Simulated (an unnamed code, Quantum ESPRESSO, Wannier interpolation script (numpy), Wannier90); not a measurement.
**GaSb: spin Hall conductivity from Wannier functions**

Aim: the intrinsic spin Hall conductivity of GaSb and its change with filling.

Main program and level: unnamed code; PBE, plane waves, spinors with spin–orbit coupling; Wannier interpolation.

The database entry behind the starting cell differs from later determinations by our own check (about 0.4 % long), so it need not match the best structure at ambient conditions.

## 1. Set-up

The structure is cubic, space group F-43m (No. 216). The conventional cell has a = 6.118 Å, b = 6.118 Å, c = 6.118 Å, α = 90.00°, β = 90.00°, γ = 90.00°. Ga has 4 Sb at 2.65 Å nearest. Sb has 4 Ga at 2.65 Å nearest. Farther neighbours are not listed.

Structure file:

```cif
data_structure
_symmetry_space_group_name_H-M 'P 1'
_symmetry_Int_Tables_number 1
_cell_length_a 4.3261
_cell_length_b 4.3261
_cell_length_c 4.3261
_cell_angle_alpha 60.000
_cell_angle_beta 60.000
_cell_angle_gamma 60.000
_cell_volume 57.25
loop_
_atom_site_label
_atom_site_type_symbol
_atom_site_fract_x
_atom_site_fract_y
_atom_site_fract_z
_atom_site_occupancy
Ga1 Ga 0.00000 0.00000 0.00000 1
Sb2 Sb 0.25000 0.25000 0.25000 1
```

The cell is taken from the Crystallography Open Database. 

## 2. Self-consistent run

Without spin–orbit coupling the spin Hall conductivity of a non-magnetic crystal vanishes, so the run uses two-component states. It also sets the energy scale for the windows of the Wannier step. A path through the zone is solved too, as a test for the model.

input.yaml

```yaml
crystal:
  lattice:
    - [0.0, 3.059, 3.059]
    - [3.059, 0.0, 3.059]
    - [3.059, 3.059, 0.0]
  atoms:
    - { symbol: Ga, position: [0.0, 0.0, 0.0] }
    - { symbol: Sb, position: [0.25, 0.25, 0.25] }
kpoints:
  mp_grid: { grid: [6, 6, 6] }
  band_path:
    path:
      - [0.0, 0.0, 0.0]
      - [-0.5, -0.5, 0.0]
      - [-0.375, -0.375, 0.25]
      - [-0.375, 0.0, 0.375]
      - [0.0, 0.0, 0.0]
      - [0.0, 0.0, 0.5]
    npoints: 15
scf:
  occupations: { method: fermi_dirac, width: 0.05 }
  n_extra_bands: 10
  max_iter: 120
hamiltonian:
  xc: pbe
magnetization:
  noncollinear: true
  spin_orbit: true
output:
  write_bands: true
  eigenvalues: true
checkpoint:
  write: ck
```

On the command line:

```
> dft run input.yaml --threads 2 --pin off --max-ram 6144MiB --backend cpu --events-out ev --progress --plain --runs-dir out
```

Numbers of over 12 decimals in the logs are rounded to 6 here.

Log:

```text
scf.n_extra_bands = 10 over 28 filled bands (N_el = 28.0): the run solves 38 bands
Engine: dft, aarch64-unknown-linux-gnu
Pseudopotentials: kind: paw_fr
Pseudopotential: Ga, paw_fr, valence charge 13, recommended cutoff 420 eV (normal), Ga.paw#standard-fr
Pseudopotential: Sb, paw_fr, valence charge 15, recommended cutoff 420 eV (normal), Sb.paw#standard-fr
Functional definition: PBE
  parameter kappa = 0.804
  parameter beta = 0.066725
  exchange = pbe_x(kappa = kappa, mu = beta*pi^2/3)
  correlation = pbe_c(beta = beta)
non-collinear run that drives no moment, with spin-orbit: no starting moment large enough to seed its density (crystal.atoms[].spin), no starting occupations that ask for one, no magnetisation constraint and no magnetic field, so the semilocal B_xc is pinned to zero
Crystal: 2 atoms, lattice volume = 57.249 Å³
Basis set: ecut = 420 eV, 1139 PW (Γ)
Bands: 38, of which v1, the nominal top of the filled ones, is band 28 counted from 1 (27 counted from 0)
Symmetry: 24 space group operations + 24 with time reversal
Magnetic group: BNS 216.75 (UNI 1577), of the structure as read, at distance tolerance 3.9e-5 Å
k-points: 16 of 216 (time reversal used)
Projection manifold: j_resolved (fully-relativistic pseudo-atomic orbitals)
Non-local potential: Ga, projectors of the file, l = 0: 2, l = 1: 4, l = 2: 6, l = 3: 2
Non-local potential: Sb, projectors of the file, l = 0: 2, l = 1: 4, l = 2: 4, l = 3: 4
PAW form: soft (Blöchl's): semilocal exchange-correlation on the pseudo side does not see the compensation charge
PAW one-centre angular grid: Ga, 590 points (default); XC on 64 Gauss nodes
PAW one-centre angular grid: Sb, 590 points (default); XC on 96 Gauss nodes
Initial density: superposition of atomic densities (chi_scale 0.1, normalization cell, long waves kept (reshape's long-wave potential 0.00 eV rms))
Initial wavefunctions: pseudopotential atomic-orbital guess
Functional: x = pbe(κ = 0.804, μ = 0.219515), c = pbe(β = 0.066725)
SCF iter   1: F=—  HF=-10270.341824 eV  |F-HF|=—  |Δ(HF+E_count)|=         —  Δρ=2.85e-2  dr2=3.75e-1  dr2_m=0.00e0 (ungated)  ethr=3.10e-3  |M|=0.00e0 ∫|m|=0.00e0 μB  |m|>n=0.0e0 m-floor=0.0e0 τ_xc=0.0e0  β_m=0.30  ⟨swp⟩=8.4  Hψ=3219  notcnv=0  defer=8
preconditioner: auto → none  [insulator: Δε(μ)=0.264 eV  Ē_g=15.554 eV  σ=0.050 eV  W_gap=0.54  n_scr=14 (ndim 8)  ℏωp=20.8 eV  f_vac=0.007  D(μ)=0.11/eV (n_scr^D=0)  ε∞_Penn≈2.8]
SCF iter   2: F=—  HF=-10270.300373 eV  |F-HF|=—  |Δ(HF+E_count)|=   4.15e-2  Δρ=1.91e-2  dr2=1.59e-1  dr2_m=0.00e0 (ungated)  ethr=1.34e-3  |M|=0.00e0 ∫|m|=0.00e0 μB  |m|>n=0.0e0 m-floor=0.0e0 τ_xc=0.0e0  β_m=0.57  ⟨swp⟩=2.0  Hψ=842  notcnv=0  defer=46
SCF iter   3: F=—  HF=-10270.288439 eV  |F-HF|=—  |Δ(HF+E_count)|=   1.19e-2  Δρ=4.70e-3  dr2=6.96e-3  dr2_m=0.00e0 (ungated)  ethr=5.66e-4  |M|=0.00e0 ∫|m|=0.00e0 μB  |m|>n=0.0e0 m-floor=0.0e0 τ_xc=0.0e0  β_m=0.50  ⟨swp⟩=3.0  Hψ=1120  notcnv=0  defer=46
SCF iter   4: F=—  HF=-10270.284660 eV  |F-HF|=—  |Δ(HF+E_count)|=   3.78e-3  Δρ=1.23e-3  dr2=3.45e-4  dr2_m=0.00e0 (ungated)  ethr=2.49e-5  |M|=0.00e0 ∫|m|=0.00e0 μB  |m|>n=0.0e0 m-floor=0.0e0 τ_xc=0.0e0  β_m=0.58  ⟨swp⟩=2.0  Hψ=964  notcnv=0  defer=46
SCF iter   5: F=—  HF=-10270.284715 eV  |F-HF|=—  |Δ(HF+E_count)|=   5.43e-5  Δρ=2.60e-4  dr2=1.75e-5  dr2_m=0.00e0 (ungated)  ethr=1.23e-6  |M|=0.00e0 ∫|m|=0.00e0 μB  |m|>n=0.0e0 m-floor=0.0e0 τ_xc=0.0e0  β_m=0.67  ⟨swp⟩=2.4  Hψ=842  notcnv=0  defer=46
SCF iter   6: F=—  HF=-10270.284734 eV  |F-HF|=—  |Δ(HF+E_count)|=   1.99e-5  Δρ=5.86e-5  dr2=1.23e-6  dr2_m=0.00e0 (ungated)  ethr=6.25e-8  |M|=0.00e0 ∫|m|=0.00e0 μB  |m|>n=0.0e0 m-floor=0.0e0 τ_xc=0.0e0  β_m=0.71  ⟨swp⟩=2.9  Hψ=986  notcnv=0  defer=46
SCF iter   7: F=-10270.284735 eV  HF=-10270.284735 eV  |F-HF|=2.81e-8  |Δ(HF+E_count)|=   2.95e-7  Δρ=1.01e-5  dr2=3.79e-8  dr2_m=0.00e0 (ungated)  ethr=3.57e-10  |M|=0.00e0 ∫|m|=0.00e0 μB  |m|>n=0.0e0 m-floor=0.0e0 τ_xc=0.0e0  ⟨swp⟩=9.4  Hψ=2581  notcnv=0
SCF 1 converged in 7 iterations: F = -10270.284735 eV  dr2 = 3.79e-8
  greatest PAW one-centre occupation: 0.995 electrons in one spin orbital (limit 2), on the Sb atom at site 1 (counted from 0), in its partial waves of l = 2
NSCF: frozen V_eff on 76 k-points
SCF converged after 7 iterations
Magnetization: |M| = 0.0000 μB,  M = (+0.0000, +0.0000, +0.0000) μB
Absolute magnetization: 0.0000 μB (∫|m|)
  site 0: m = (+0.0000, +0.0000, +0.0000) μB, |m| = 0.0000 μB  (R = 1.09 Å)
  site 1: m = (+0.0000, +0.0000, +0.0000) μB, |m| = 0.0000 μB  (R = 1.09 Å)
Free energy (F): -10270.284735 eV
Harris-Foulkes:  -10270.284735 eV  (|F-HF|=2.81e-8)
Internal energy: -10270.283821 eV  (E = F + TS)
E sigma→0 (E₀):  -10270.284278 eV
Entropy (-TS):   -0.000914 eV (-0.457 meV/atom)
Fermi energy:    7.934739 eV
--- Per-component energies (eV) ---
  E_band       = -260.376541
  E_kinetic    = 323.399256
  E_local      = -3914.275670  (includes V_loc(G=0)·N_el)
  E_nonlocal   = 787.746277
  E_hartree    = 1802.091362
  E_xc         = -207.603079
  E_vxc        = -154.224623  (∫ρ·V_xc dr)
  E_paw        = -6567.722732  (= ΣΔE_a)
  E_vpaw       = -907.209479  (= ΣTr[D̂ρ^β])
  E_aug_tail   = -0.000097  (compensation charges beyond the density's cutoff)
  E_ewald      = -2493.919138
  E_smearing   = -0.000914  (= −TS)
  E_closure    = 0.000000  (closes the sum)
  Σ components = -10270.284735   (vs F -10270.284735, Δ=0.00e0)
--- Band table (eV; the first three rows and the last of 16) ---
  k-point 0: bands = [... 24 lower, 7.7551, 7.7551, 7.9409, 7.9409, 7.9409, 7.9409, 10.3565, 10.3565, ... 6 higher]
  k-point 1: bands = [... 24 lower, 7.0792, 7.0792, 7.5200, 7.5205, 8.7358, 8.7358, 10.9530, 10.9530, ... 6 higher]
  k-point 2: bands = [... 24 lower, 6.5489, 6.5489, 6.9651, 6.9652, 8.3156, 8.3156, 11.4160, 11.4160, ... 6 higher]
  k-point 15: bands = [... 24 lower, 4.3411, 4.6334, 4.7371, 4.7501, 10.1580, 10.3790, 10.5480, 10.5716, ... 6 higher]
```

It took 11 s on 2 threads of Arm Neoverse V2, shared host; peak memory 0.49 GiB.

Reading the cycles: dr2 is the Hartree energy of the density residual (eV), the measure of convergence; HF is the Harris–Foulkes estimate of the energy, which meets the free energy F at convergence.

Numbers from this step:

| Item | Value |
| --- | --- |
| Fermi energy | 7.935 eV |

The run, held to time reversal, converged; its Fermi energy lies at 7.93 eV on this program's zero.

## 3. Wannier functions

The dense sums are done on a tight-binding model made from this coarse mesh. The frozen window covers the Fermi energy, where the model has to be best; the outer window reaches high to give the trial orbitals states to project on.

Trial orbitals: Ga 4s, Ga 4p, Sb 5s and Sb 5p (16 spinor functions). The windows are counted from the Fermi energy of the run before: outer to 13.6 eV above it, frozen to 2.3 eV.

input.yaml, the sections that differ from step 2:

```yaml
kpoints:
  mp_grid: { grid: [6, 6, 6] }
checkpoint:
  read: ck
output:
  wannier:
    kmesh: [4, 4, 4]
    projections:
      - { species: Ga, l: s, shell: 4 }
      - { species: Ga, l: p, shell: 4 }
      - { species: Sb, l: s, shell: 5 }
      - { species: Sb, l: p, shell: 5 }
    seedname: w
    disentanglement: { window: [-3.9, 21.52], frozen_window: [-3.9, 10.22] }
# crystal, scf, hamiltonian, magnetization: as in step 2
```

Log:

```text
[...]
Crystal: 2 atoms, lattice volume = 57.249 Å³
Basis set: ecut = 420 eV, 1139 PW (Γ)
Bands: 38, of which v1, the nominal top of the filled ones, is band 28 counted from 1 (27 counted from 0)
Symmetry: 24 space group operations + 24 with time reversal
[...]
k-points: 16 of 216 (time reversal used)
Projection manifold: j_resolved (fully-relativistic pseudo-atomic orbitals)
[...]
Stability of the state it starts from, as read at its close in the noncollinear treatment: not read negative (Ritz values of 1 − χ₀K, real part plus size of imaginary part, from 0.93 to 1.1, by its mixing steps under the symmetry group of the SCF that read it)
[...]
iter 1 solved again at ethr=7.60e-7 eV; its pass at ethr=3.10e-3 eV (dr2=2.13e-4 eV) is discarded
SCF iter   1: F=—  HF=-10270.284737 eV  |F-HF|=—  |Δ(HF+E_count)|=         —  Δρ=1.18e-5  dr2=4.86e-8  dr2_m=0.00e0 (ungated)  ethr=7.60e-7  |M|=0.00e0 ∫|m|=0.00e0 μB  |m|>n=0.0e0 m-floor=0.0e0 τ_xc=0.0e0  β_m=0.30  ⟨swp⟩=3.2  Hψ=4811  notcnv=0
eigensolver tolerance schedule: the retry pair's looser diagonalisation over-reported the residual by 4378.73 of it (diagonalisation noise at an unbounded share of the residual, at the tolerance the schedule requests for it); recorded, not acted on — ethr = c·dr2/N_el stays at c = 1.0e-1
[...]
SCF iter   2: F=—  HF=-10270.284735 eV  |F-HF|=—  |Δ(HF+E_count)|=   1.80e-6  Δρ=5.27e-6  dr2=1.43e-8  dr2_m=0.00e0 (ungated)  ethr=1.74e-10  |M|=0.00e0 ∫|m|=0.00e0 μB  |m|>n=0.0e0 m-floor=0.0e0 τ_xc=0.0e0  β_m=0.38  ⟨swp⟩=7.0  Hψ=2177  notcnv=0
SCF iter   3: F=-10270.284735 eV  HF=-10270.284735 eV  |F-HF|=1.07e-8  |Δ(HF+E_count)|=   2.27e-8  Δρ=2.99e-6  dr2=4.57e-9  dr2_m=0.00e0 (ungated)  ethr=5.11e-11  |M|=0.00e0 ∫|m|=0.00e0 μB  |m|>n=0.0e0 m-floor=0.0e0 τ_xc=0.0e0  ⟨swp⟩=1.0  Hψ=1406  notcnv=0
SCF 1 converged in 3 iterations: F = -10270.284735 eV  dr2 = 4.57e-9
[...]
NSCF: frozen V_eff on 10 k-points
the Wannier pass solved 10 of the 64 points of its mesh, and has the states at the others by symmetry: states obtained by the crystal's operations at points that were solved too leave a residual of 2.23e-13 eV (read by the count's bands and the next), within 5.56e-6 eV
[...]
SCF converged after 3 iterations
Magnetization: |M| = 0.0000 μB,  M = (+0.0000, +0.0000, +0.0000) μB
Absolute magnetization: 0.0000 μB (∫|m|)
  site 0: m = (+0.0000, +0.0000, +0.0000) μB, |m| = 0.0000 μB  (R = 1.09 Å)
  site 1: m = (+0.0000, +0.0000, +0.0000) μB, |m| = 0.0000 μB  (R = 1.09 Å)
Free energy (F): -10270.284735 eV
[...]
Internal energy: -10270.283821 eV  (E = F + TS)
E sigma→0 (E₀):  -10270.284278 eV
Entropy (-TS):   -0.000914 eV (-0.457 meV/atom)
Fermi energy:    7.934752 eV
[...]
--- Band table (eV; the first three rows and the last of 16) ---
  k-point 0: bands = [... 24 lower, 7.7552, 7.7552, 7.9409, 7.9409, 7.9409, 7.9409, 10.3565, 10.3565, ... 6 higher]
  k-point 1: bands = [... 24 lower, 7.0792, 7.0792, 7.5200, 7.5205, 8.7358, 8.7358, 10.9530, 10.9530, ... 6 higher]
  k-point 2: bands = [... 24 lower, 6.5489, 6.5489, 6.9651, 6.9652, 8.3157, 8.3157, 11.4160, 11.4160, ... 6 higher]
  k-point 15: bands = [... 24 lower, 4.3411, 4.6334, 4.7371, 4.7501, 10.1581, 10.3790, 10.5481, 10.5717, ... 6 higher]
```

Run time: 14 s. Hardware: 2 threads; peak memory 0.57 GiB.

The run wrote the overlaps, projections and energies for the next step.

## 4. Sums over the zone

Now the model is summed over the zone. Several meshes show the convergence; the finer ones use the symmetry of the state to skip equivalent points.

A script picks the subspace from the projections, lowers the spread by a short descent, and takes spin and orbital operators from the orthonormalised projections. Pairs of states closer than 0.02 eV are damped in the spin and orbital sums (the key broadening serves the optics alone). Meshes are rounded to multiples of the Wannier mesh, and the results are averaged over the point group, which imposes its zeros and equalities. The tops of the windows are set anew from the energies on the Wannier mesh. 

berry.in

```
seed = w
model = projections
fermi_energy = 7.93474
temperature = 100
threads = 2
electrons = 8
meshes = 28 28 28  60 60 60  88 88 88
reduce_mesh = true
outer_window = -3.9 20.01
frozen_window = -3.9 10.47
subspace_iterations = 15
spread_steps = 150
start = atomic
broadening = 0.2
plane = -0.5 -0.5 -0.0  1 0 0  0 1 0
plane_points = 61
node_window = 0.2
node_mesh = 14
bands_file = bands.tsv
path = 0 0 0  -0.5 -0.5 0  -0.375 -0.375 0.25  -0.375 0 0.375  0 0 0  -0 -0 0.5
check_window = 1.5
```

On the command line:

```
> python berry.py berry.in
```

Log:

```text
Wannier interpolation of Berry-phase quantities

 bands 50, functions 16, k-points 64 (4 4 4), neighbours 8
 states in the outer window: 24 to 28; frozen: 8 to 12
 subspace: Omega_I = 25.7592 A^2 after 15 iterations; least singular value of the projections 3.41e-01; spread descent 15 steps; share on the trial orbitals 0.9787
 total spread 38.6317 A^2
   n      centre (A)                     spread (A^2)
   1    0.0000    0.0000    0.0000     1.7154
   2    0.0000    0.0000    0.0000     1.7154
   3    0.0000    0.0000    0.0000     2.7656
   4    0.0000    0.0000    0.0000     2.7656
   5    0.0000    0.0000    0.0000     2.7656
   6    0.0000    0.0000    0.0000     2.7656
[...]
sums are averaged over 48 operations of the point group (24 with time reversal)
 Fermi level of the model for 8 electrons at 100 K: 7.9610 eV (+26 meV from the typed one)

 bands on the path within 1.5 eV of the Fermi level: miss against the run's own, r.m.s. 52.6 meV, largest 219 meV (520 levels)
 model ready after 2 s

 anomalous Hall conductivity at the Fermi level (S/cm)
   mesh            T = 0: yz          zx          xy    |  T: yz          zx          xy       seconds   points summed
   28   28   28          0.0         0.0         0.0  |         0.0         0.0         0.0       4.1     21952
   60   60   60          0.0         0.0         0.0  |         0.0         0.0         0.0       1.5      7680
   88   88   88          0.0         0.0         0.0  |         0.0         0.0         0.0       3.9     20992
 mesh 28 28 28: spin Hall z:xy x:yz y:zx       2.7       2.7       2.7; orbital   -1068.6   -1068.6   -1068.6; Nernst   0.000   0.000   0.000
 mesh 60 60 60: spin Hall z:xy x:yz y:zx       3.3       3.3       3.3; orbital   -1066.8   -1066.8   -1066.8; Nernst   0.000   0.000   0.000
 mesh 88 88 88: spin Hall z:xy x:yz y:zx       1.3       1.3       1.3; orbital   -1071.4   -1071.4   -1071.4; Nernst   0.000   0.000   0.000
 largest part removed by the averaging on the shifted mesh 28 28 28 (noise of model and mesh): ahc 1, shc 9, ohc 10

 at the Fermi level, T = 100 K: states below 8.000, density of states 0.001 /eV a cell
[...]
plasma energies xx yy zz (eV):    0.028    0.028    0.028
[...]
spin Hall conductivity ((hbar/e) S/cm); rows current, columns field
   x         0.0        0.0        0.0
             0.0        0.0        1.3
             0.0       -1.3        0.0
   y         0.0        0.0       -1.3
             0.0        0.0        0.0
             1.3        0.0        0.0
   z         0.0        1.3        0.0
            -1.3        0.0        0.0
             0.0        0.0        0.0
 orbital (atom-centred) Hall conductivity ((hbar/e) S/cm); rows current, columns field
   x         0.0        0.0        0.0
             0.0        0.0    -1071.4
             0.0     1071.4        0.0
   y         0.0        0.0     1071.4
             0.0        0.0        0.0
         -1071.4        0.0        0.0
   z         0.0    -1071.4        0.0
          1071.4        0.0        0.0
             0.0        0.0        0.0
[...]
curvature map on 61 x 61 points: largest |Omega| x y z (A^2)       38.9       38.9        0.0

 touching points of neighbouring bands within 0.2 eV: 5 found (0 s; the search isn't exhaustive)
    k (fractional)              lower band  E-EF (eV)  Chern number
   0.0129   0.0129   0.0286        7      -0.034 line or unresolved
  -0.4776   0.0000   0.0000        9       0.168 line or unresolved
   0.0000  -0.4776   0.0000        9       0.168 line or unresolved
   0.0000   0.0000  -0.4776        9       0.168 line or unresolved
   0.0000   0.0000   0.0000        8      -0.020 line or unresolved

 done after 13 s
```

Wall time 13 s (2 threads); peak memory 0.15 GiB; 23 s of CPU time.

The model misses the run's bands near the Fermi energy by more than 50 meV r.m.s. or 400 meV, so its sums are not taken as properties.

Read from the output:

```
least singular value of the projections            : 0.3414
miss along the path near the Fermi energy, r.m.s.  : 0.05256 eV
miss along the path near the Fermi energy, largest : 0.2190 eV
```

(Part 1 of 2 ends here.)

[Logs and program files are shortened in this print: banners, set-up blocks, solver, clock and traceback lines can be left out without a mark of their own.]

[Logs are printed without paths, hosts, clocks, repeated set-up lines and the standing remarks that a program may print on its own settings, such as how far it seeks lower states.]

[Hosts, paths, dates, database ids (printed as entryN), source tags and the programs' standing remarks are cut or masked in the printed files.]

[Where a cell is said to come from a database of computed structures, the database is the Materials Project.]

[Lattice constants of own cells that a recipe calls measured were typed without a cited source.]

[This study's Quantum ESPRESSO runs used version 7.5.]
